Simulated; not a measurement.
## CdSe (Cadmoselite): convergence and level of theory in optics

Aim: to see which settings the spectrum of CdSe (Cadmoselite) depends on, and what each costs. The cell comes from an older database entry, whose edges can differ from later determinations, mostly by under a per cent.

Program: an electronic-structure code. Level of theory: DFT, PBE, plane-wave PAW, default files, scalar-relativistic, independent-particle optical response without local fields. Results are calculated unless marked as measured.

The database entry behind the starting cell differs from later determinations by our own check (inner coordinate of an old entry), so it need not match the best structure at ambient conditions.

## Step 1: Set-up

It takes space group P6_3mc (No. 186, hexagonal). Conventional cell: a = 4.300 Å, b = 4.300 Å, c = 7.020 Å, α = 90.00°, β = 90.00°, γ = 120.00°. Nearest to Cd lie 4 Se at 2.61 to 2.70 Å. Nearest to Se lie 4 Cd at 2.61 to 2.70 Å. Farther neighbours and most contacts between anions are not listed.

Structure file:

```cif
data_structure
_symmetry_space_group_name_H-M 'P6_3mc'
_symmetry_Int_Tables_number 186
_cell_length_a 4.3000
_cell_length_b 4.3000
_cell_length_c 7.0200
_cell_angle_alpha 90.000
_cell_angle_beta 90.000
_cell_angle_gamma 120.000
_cell_volume 112.41
loop_
_atom_site_label
_atom_site_type_symbol
_atom_site_symmetry_multiplicity
_atom_site_Wyckoff_symbol
_atom_site_fract_x
_atom_site_fract_y
_atom_site_fract_z
_atom_site_occupancy
Cd1 Cd 2 b 0.66667 0.33333 0.50000 1
Se1 Se 2 b 0.66667 0.33333 0.88500 1
```

## Step 2: Spectrum

With the density converged, the vertical transitions are summed over the zone.

The input, input.yaml:

```yaml
crystal:
  lattice:
    - [4.3, 0.0, 0.0]
    - [-2.15, 3.7239092363, 0.0]
    - [0.0, 0.0, 7.02]
  atoms:
    - { symbol: Cd, position: [0.6666666667, 0.3333333333, 0.5] }
    - { symbol: Cd, position: [0.3333333333, 0.6666666667, 0.0] }
    - { symbol: Se, position: [0.6666666667, 0.3333333333, 0.885] }
    - { symbol: Se, position: [0.3333333333, 0.6666666667, 0.385] }
kpoints:
  mp_grid: { grid: [6, 6, 3] }
scf:
  occupations: { method: fixed }
hamiltonian:
  xc: pbe
  pseudopotentials: { kind: paw }
output:
  optics:
    e_range: [0, 22]
    de: 0.05
    sigma: 0.1
    nscf_kmesh: { grid: [9, 9, 5] }
    bands: { spectra_wanted_up_to: 22 }
```

Started as:

```console
$ dft run input.yaml --threads 4 --pin off --max-ram 8192MiB --backend cpu --events-out ev --progress --plain --runs-dir out
```

Numbers of over 12 decimals in the logs are rounded to 6 here.

Output:

```text
[...]
Crystal: 4 atoms, lattice volume = 112.410 Å³
Basis set: ecut = 420 eV, 2189 PW (Γ)
Bands: 44, of which v1, the nominal top of the filled ones, is band 36 counted from 1 (35 counted from 0)
[...]
Space group: P63mc (ITA 186), of the structure as read, at distance tolerance 4.8e-5 Å
k-points: 14 of 108 (time reversal used)
[...]
preconditioner: auto → Resta (q_TF=auto, 2.533 Å⁻¹)  ε∞=4.0  [insulator: Δε(μ)=0.690 eV  Ē_g=12.155 eV  n_scr=34 (ndim 8)  ℏωp=21.0 eV  f_vac=0.201  ε∞_Penn≈4.0]
[...]
SCF 1 converged in 10 iterations: F = -27449.505568 eV  dr2 = 3.77e-12
[...]
SCF converged after 10 iterations
Free energy (F): -27449.505568 eV
[...]
Fermi energy:    7.478893 eV
[...]
(head of the table of spectra)
# eps_inf(xx yy zz) = 7.857578 7.857578 7.827343
# eps_inf_bands = all
# eps_inf_summed_bands(xx yy zz) = 7.784095 7.784095 7.753007
# eps_inf_completed(xx yy zz) = 7.857578 7.857578 7.827343
# k_sum = mesh_cells
# eps2_relative_error = 0.0005
# eps_inf_relative_error = 0.0037
# f_sum_n_eff(xx yy zz) = 31.552802 31.552802 31.450221 of n_electrons = 72.000000
# f_sum_n_eff_momentum_only(xx yy zz) = 21.934529 21.934529 21.868552
# n_bands = 96
# n_bands_set_by = photon_energy
# valid_up_to_ev = 33.461271
# evaluated_top_ev = 137.300000
# all_electron_strengths = true
# band_completion = completed
# lanczos_steps = 6
# wanted_up_to_ev = 22.000000
# change_inside_cells = 0.0004 (estimated)
```

It took 78 s on 4 threads of Intel Xeon 6975P-C (Granite Rapids), shared host; peak memory 1.7 GiB; 5 min of CPU time.

This step gave:

| Quantity | Value |
| --- | --- |
| electronic dielectric constant ε∞, mean over x, y and z (by symmetry where fewer were run) | 7.847 |
| absorption onset, first axis (α over 10⁴ cm⁻¹, or the direct gap if that lies higher) | 0.7703 eV |
| main peak of Im epsilon, first axis | 6.228 eV |
| centre of weight of the strongest loss peak in the window | 14.82 eV |
| photocurrent from vertical transitions in a film 500 nm thick on a perfect mirror (two passes), AM1.5G, no front reflection, all carriers collected | 56.26 mA/cm² |
| least direct gap on the mesh | 0.7017 eV |
| bands summed | 96 |
| spectra valid up to | 33.46 eV |
| program's estimate of the k-sum error in Im epsilon | 0.05 % |
| electrons in the f-sum | 31.55 |

The Im ε by photon energy; read off at these points:

```tsv
photon energy (eV)	E ∥ x or y	E ∥ z
0.50	0.00107	7.8e-4
1.00	1.44	1.51
1.50	1.77	1.90
2.00	1.94	2.10
2.50	2.29	2.38
3.00	4.81	2.92
3.50	4.96	4.55
3.90	8.30	11.1
4.00	8.24	10.9
4.40	8.58	9.86
4.50	8.27	9.61
5.00	8.39	5.60
5.10	9.27	4.52
5.50	4.47	2.83
6.00	8.66	8.26
6.20	11.0	13.4
6.25	11.0	12.9
6.50	6.83	7.25
7.00	6.89	5.31
7.50	6.50	7.01
8.00	3.14	3.12
8.50	2.88	3.00
9.00	2.36	2.35
9.50	1.75	2.18
10.00	1.34	1.55
10.50	1.47	1.10
11.00	1.48	1.34
11.50	1.08	1.08
12.00	0.741	0.830
12.50	0.814	0.777
13.00	0.932	0.881
13.50	0.691	0.714
14.00	0.921	1.15
14.50	0.680	0.687
15.00	0.734	0.636
15.50	0.637	0.719
16.00	0.515	0.533
16.50	0.440	0.397
17.00	0.558	0.531
17.50	0.528	0.477
18.00	0.399	0.361
18.50	0.395	0.415
19.00	0.476	0.455
19.50	0.468	0.490
20.00	0.462	0.541
20.50	0.472	0.520
21.00	0.436	0.503
21.50	0.435	0.457
22.00	0.391	0.443
```

## Step 3: Sum at the mesh points, 9×9×5

How good is the plain sum over mesh points?

Changes to input.yaml since step 2:

```diff
@@ -23,2 +23,3 @@
     nscf_kmesh: { grid: [9, 9, 5] }
+    kdotp_interpolation: "off"
     bands: { spectra_wanted_up_to: 22 }
```

Output:

```text
[...]
Crystal: 4 atoms, lattice volume = 112.410 Å³
Basis set: ecut = 420 eV, 2189 PW (Γ)
Bands: 44, of which v1, the nominal top of the filled ones, is band 36 counted from 1 (35 counted from 0)
[...]
k-points: 14 of 108 (time reversal used)
[...]
SCF 1 converged in 10 iterations: F = -27449.505568 eV  dr2 = 3.77e-12
[...]
SCF converged after 10 iterations
Free energy (F): -27449.505568 eV
[...]
Fermi energy:    7.478893 eV
[...]
(head of the table of spectra)
# eps_inf(xx yy zz) = 9.094212 9.094212 9.087824
# eps_inf_bands = all
# eps_inf_summed_bands(xx yy zz) = 9.020730 9.020730 9.013488
# eps_inf_completed(xx yy zz) = 9.094212 9.094212 9.087824
# k_sum = mesh_points (output.optics.kdotp_interpolation: off)
# eps_inf_relative_error = 0.2086
# f_sum_n_eff(xx yy zz) = 31.538175 31.538175 31.416973 of n_electrons = 72.000000
# f_sum_n_eff_momentum_only(xx yy zz) = 21.993516 21.993516 21.921746
# n_bands = 96
# n_bands_set_by = photon_energy
# valid_up_to_ev = 33.744579
# evaluated_top_ev = 137.050000
# all_electron_strengths = true
# band_completion = completed
# lanczos_steps = 6
# wanted_up_to_ev = 22.000000
```

The job ended after 18 s (4 threads; peak memory 0.79 GiB).

Read-outs, printed or worked out from the files:

- electronic dielectric constant ε∞, mean over x, y and z (by symmetry where fewer were run): 9.092
- centre of weight of the strongest loss peak in the window: 14.81 eV
- spectra valid up to: 33.74 eV
- electrons in the f-sum: 31.54

The sum runs over mesh points 0.19 Å⁻¹ apart with no interpolation, so peaks are partly noise of the mesh and static values carry its error.

The Im ε, E ∥ x or y has structure finer than the step of the table below, so its rows give means over 0.5 eV, whole bins alone (the curve runs from 0 to 22 eV). Peaks (eV: height): base run 5.10: 9.27, 6.25: 11.0; sum at the mesh points, 9×9×5 0.70: 10.3, 3.55: 9.54, 3.85: 9.76, 4.55: 13.2, 5.10: 9.58, 5.85: 10.3, 6.25: 11.9.

The runs together, line E ∥ x or y. Im ε, E ∥ x or y against photon energy; means over each step:

```tsv
photon energy (eV)	base run	sum at the mesh points, 9×9×5
0.5	0.0904	2.72
1.0	1.35	0.939
1.5	1.76	2.45
2.0	1.95	1.68
2.5	2.35	1.94
3.0	4.44	4.77
3.5	5.17	5.38
4.0	7.82	6.82
4.5	8.00	9.83
5.0	8.34	7.02
5.5	5.18	5.10
6.0	8.72	9.32
6.5	8.02	7.59
7.0	6.97	6.68
7.5	6.38	6.64
8.0	3.46	3.53
8.5	2.78	2.83
9.0	2.33	2.30
9.5	1.75	1.78
10.0	1.38	1.39
10.5	1.49	1.45
11.0	1.46	1.47
11.5	1.08	1.08
12.0	0.745	0.738
12.5	0.802	0.765
13.0	0.875	0.906
13.5	0.745	0.734
14.0	0.917	0.952
14.5	0.702	0.680
15.0	0.729	0.676
15.5	0.653	0.715
16.0	0.527	0.528
16.5	0.455	0.445
17.0	0.548	0.520
17.5	0.531	0.569
18.0	0.405	0.395
18.5	0.397	0.381
19.0	0.471	0.492
19.5	0.464	0.463
20.0	0.466	0.451
20.5	0.480	0.453
21.0	0.435	0.476
21.5	0.426	0.421
```

ε∞ goes from 7.85 to 9.09, the least direct gap stays at 0.702 eV and the centre of weight of the strongest loss peak stays at 14.8 eV, in 23 % of the base run's time.

## Step 4: Norm-conserving files

Against step 2, at the same geometry, the potentials and the cutoff change.

Another family of potentials for the same physics.

This step: DFT, PBE, plane waves, norm-conserving files, scalar-relativistic, independent-particle optical response without local fields.

Changes to input.yaml since step 3:

```diff
@@ -16,3 +16,3 @@
   xc: pbe
-  pseudopotentials: { kind: paw }
+  pseudopotentials: { kind: nc }
 output:
@@ -23,3 +23,2 @@
     nscf_kmesh: { grid: [9, 9, 5] }
-    kdotp_interpolation: "off"
     bands: { spectra_wanted_up_to: 22 }
```

The cutoff isn't typed and follows the default for these files.

Output:

```text
[...]
Crystal: 4 atoms, lattice volume = 112.410 Å³
Basis set: ecut = 1170.089609 eV, 10173 PW (Γ)
Bands: 44, of which v1, the nominal top of the filled ones, is band 36 counted from 1 (35 counted from 0)
[...]
k-points: 14 of 108 (time reversal used)
[...]
SCF 1 converged in 8 iterations: F = -16134.856968 eV  dr2 = 2.57e-8
[...]
SCF converged after 8 iterations
Free energy (F): -16134.856968 eV
[...]
Fermi energy:    7.780311 eV
[...]
(head of the table of spectra)
# eps_inf(xx yy zz) = 7.836179 7.836179 7.806378
# eps_inf_bands = all
# eps_inf_summed_bands(xx yy zz) = 7.752258 7.752258 7.722331
# eps_inf_completed(xx yy zz) = 7.836179 7.836179 7.806378
# k_sum = mesh_cells
# eps2_relative_error = 0.0007
# eps_inf_relative_error = 0.0038
# f_sum_n_eff(xx yy zz) = 34.249990 34.249990 34.216308 of n_electrons = 72.000000
# f_sum_n_eff_momentum_only(xx yy zz) = 33.884353 33.884353 33.839571
# n_bands = 99
# n_bands_set_by = photon_energy
# valid_up_to_ev = 34.373978
# evaluated_top_ev = 138.600000
# band_completion = completed
# lanczos_steps = 10
# wanted_up_to_ev = 22.000000
# change_inside_cells = 0.0004 (estimated)
```

Elapsed: 2.5 min, on 4 threads; peak memory 2.5 GiB; 9.3 min of CPU time.

Read-outs, printed or worked out from the files:

| Item | Value |
| --- | --- |
| electronic dielectric constant ε∞, mean over x, y and z (by symmetry where fewer were run) | 7.826 |
| absorption onset, first axis (α over 10⁴ cm⁻¹, or the direct gap if that lies higher) | 0.7696 eV |
| main peak of Im epsilon, first axis | 6.230 eV |
| centre of weight of the strongest loss peak in the window | 14.66 eV |
| photocurrent from vertical transitions in a film 500 nm thick on a perfect mirror (two passes), AM1.5G, no front reflection, all carriers collected | 56.30 mA/cm² |
| least direct gap on the mesh | 0.7011 eV |
| bands summed | 99 |
| spectra valid up to | 34.37 eV |
| program's estimate of the k-sum error in Im epsilon | 0.07 % |
| electrons in the f-sum | 34.25 |

The runs together, line E ∥ x or y. The Im ε, E ∥ x or y by photon energy; read off at these points:

```tsv
photon energy (eV)	base run	norm-conserving files
0.00	0	0
0.50	0.00107	0.00110
1.00	1.44	1.44
1.50	1.77	1.77
2.00	1.94	1.94
2.50	2.29	2.29
3.00	4.81	4.79
3.50	4.96	4.94
4.00	8.24	8.21
4.40	8.58	8.53
4.50	8.27	8.22
5.00	8.39	8.34
5.10	9.27	9.21
5.50	4.47	4.42
6.00	8.66	8.57
6.25	11.0	10.9
6.50	6.83	6.78
7.00	6.89	6.83
7.50	6.50	6.44
8.00	3.14	3.11
8.50	2.88	2.84
9.00	2.36	2.33
9.50	1.75	1.72
10.00	1.34	1.32
10.50	1.47	1.45
11.00	1.48	1.46
11.50	1.08	1.06
12.00	0.741	0.727
12.50	0.814	0.798
13.00	0.932	0.919
13.50	0.691	0.673
14.00	0.921	0.909
14.50	0.680	0.668
15.00	0.734	0.718
15.50	0.637	0.625
16.00	0.515	0.503
16.50	0.440	0.427
17.00	0.558	0.540
17.50	0.528	0.516
18.00	0.399	0.386
18.50	0.395	0.383
19.00	0.476	0.464
19.50	0.468	0.458
20.00	0.462	0.448
20.50	0.472	0.461
21.00	0.436	0.427
21.50	0.435	0.425
22.00	0.391	0.381
```

ε∞ goes from 7.85 to 7.83, the least direct gap hardly moves (0.7017 to 0.7011 eV), the onset stays at 0.770 eV and the main peak stays at 6.23 eV, at 1.9 times the base run's time.

## Step 5: All-electron LAPW

The same functional with all electrons and no frozen core.

This step: DFT, PBE, all-electron LAPW, scalar-relativistic, independent-particle optical response without local fields.

Changes to input.yaml since step 4:

```diff
@@ -16,3 +16,3 @@
   xc: pbe
-  pseudopotentials: { kind: nc }
+  pseudopotentials: { kind: all_electron, lapw: {} }
 output:
```

Output:

```text
[...]
Crystal: 4 atoms, lattice volume = 112.410 Å³
Basis set: ecut = 324.369885 eV, 1509 PW (Γ), exchange–correlation at level 2
Bands: 65, of which v1, the nominal top of the filled ones, is band 54 counted from 1 (53 counted from 0)
[...]
k-points: 14 of 108 (time reversal used)
[...]
SCF 1 converged in 14 iterations: F = -436724.655735 eV  dr2 = 2.23e-12
[...]
SCF converged after 14 iterations
Free energy (F): -436724.655735 eV
[...]
Fermi energy:    8.172344 eV
[...]
(head of the table of spectra)
# eps_inf(xx yy zz) = 9.033223 9.033223 9.023876
# eps_inf_bands = summed_not_served
# eps_inf_summed_bands(xx yy zz) = 9.033223 9.033223 9.023876
# eps_inf_relative_error = 0.2077
# f_sum_n_eff(xx yy zz) = 34.931411 34.931411 34.979031 of n_electrons = 108.000000
# n_bands = 124
# n_bands_set_by = photon_energy
# valid_up_to_ev = 36.276765
# evaluated_top_ev = 428.200000
```

It took 38 s on 4 threads; peak memory 1 GiB.

Read-outs, printed or worked out from the files:

| Property | Result |
| --- | --- |
| electronic dielectric constant ε∞, mean over x, y and z (by symmetry where fewer were run) | 9.030 |
| centre of weight of the strongest loss peak in the window | 15.16 eV |
| least direct gap on the mesh | 0.7020 eV |
| bands summed | 124 |
| spectra valid up to | 36.28 eV |
| electrons in the f-sum | 34.93 |

The sum runs over mesh points 0.19 Å⁻¹ apart with no interpolation, so peaks are partly noise of the mesh and static values carry its error.

The Im ε, E ∥ x or y has structure finer than the step of the table below, so its rows give means over 0.5 eV, whole bins alone (the curve runs from 0 to 22 eV). Peaks (eV: height): base run 5.10: 9.27, 6.25: 11.0; all-electron LAPW 0.70: 10.3, 3.55: 9.53, 3.85: 9.77, 4.55: 13.3, 5.10: 9.58, 5.85: 10.3, 6.25: 11.9.

The runs together, line E ∥ x or y. The Im ε, E ∥ x or y by photon energy; means over each step:

```tsv
photon energy (eV)	base run	all-electron LAPW
0.5	0.0904	2.72
1.0	1.35	0.943
1.5	1.76	2.45
2.0	1.95	1.68
2.5	2.35	1.94
3.0	4.44	4.77
3.5	5.17	5.38
4.0	7.82	6.83
4.5	8.00	9.83
5.0	8.34	7.03
5.5	5.18	5.10
6.0	8.72	9.30
6.5	8.02	7.59
7.0	6.97	6.68
7.5	6.38	6.64
8.0	3.46	3.53
8.5	2.78	2.83
9.0	2.33	2.30
9.5	1.75	1.78
10.0	1.38	1.39
10.5	1.49	1.44
11.0	1.46	1.47
11.5	1.08	1.08
12.0	0.745	0.739
12.5	0.802	0.763
13.0	0.875	0.907
13.5	0.745	0.732
14.0	0.917	0.951
14.5	0.702	0.680
15.0	0.729	0.676
15.5	0.653	0.714
16.0	0.527	0.529
16.5	0.455	0.445
17.0	0.548	0.519
17.5	0.531	0.567
18.0	0.405	0.395
18.5	0.397	0.379
19.0	0.471	0.490
19.5	0.464	0.462
20.0	0.466	0.449
20.5	0.480	0.449
21.0	0.435	0.475
21.5	0.426	0.419
```

ε∞ goes from 7.85 to 9.03, the least direct gap stays at 0.702 eV and the centre of weight of the strongest loss peak goes from 14.8 to 15.2 eV, in 48 % of the base run's time. This run lacks the estimate for the higher bands; the summed bands alone gave 7.77 in the other. Part of this change is the error of a sum at mesh points without interpolation, not the method.

## Step 6: Runs side by side

Times are for 4 threads of Intel Xeon 6975P-C (Granite Rapids), shared host. The runs compared:

```tsv
no.	run	electronic dielectric constant ε∞, mean over x, y and z (by symmetry where fewer were run)	centre of weight of the strongest loss peak in the window (eV)	least direct gap on the mesh (eV)	time	memory (GiB)
1	spectrum	7.847	14.82	0.7017	78 s	1.7
2	sum at the mesh points, 9×9×5 (k not converged)	9.092	14.81	0.7017	18 s	0.79
3	norm-conserving files	7.826	14.66	0.7011	2.5 min	2.5
4	all-electron LAPW (k not converged)	9.030	15.16	0.7020	38 s	1.0
```

## Step 7: Outcome

```json
{
 "electronic dielectric constant ε∞, mean over x, y and z (by symmetry where fewer were run) (independent particles)": "7.85",
 "absorption onset, first axis (α over 10⁴ cm⁻¹, or the direct gap if that lies higher)": "0.770 eV",
 "main peak of Im epsilon, first axis": "6.23 eV",
 "centre of weight of the strongest loss peak in the window, first axis": "14.8 eV",
 "photocurrent from vertical transitions in a film 500 nm thick on a perfect mirror (two passes), AM1.5G, no front reflection, all carriers collected": "56.3 mA/cm²"
}
```

**Reading.** ε∞ moves most in “all-electron LAPW, against the summed bands alone” (+16 %, partly through the sum over k) and “sum at the mesh points, 9×9×5” (+16 %). It changes by under 1 % in “norm-conserving files”. The absorption coefficient passes 10⁴ cm⁻¹ at 0.77 eV, in the infrared, so it absorbs across the visible. Across the runs of step 6 the electronic dielectric constant ε∞, mean over x, y and z (by symmetry where fewer were run) runs from 7.83 (norm-conserving files) to 9.09 (sum at the mesh points, 9×9×5 (k not converged)), while the wall time spans a factor of 8.2. Excitons and phonon-assisted transitions are missing, and so are local fields; PBE gaps are as a rule too small, which pulls the onset down and ε∞ up. In the base run ε includes the program's bounded estimate of what the bands above those summed add.

[Logs are printed without paths, hosts, clocks, repeated set-up lines and the standing remarks that a program may print on its own settings, such as how far it seeks lower states.]

[Hosts, paths, dates, database ids (printed as entryN), source tags and the programs' standing remarks are cut or masked in the printed files.]
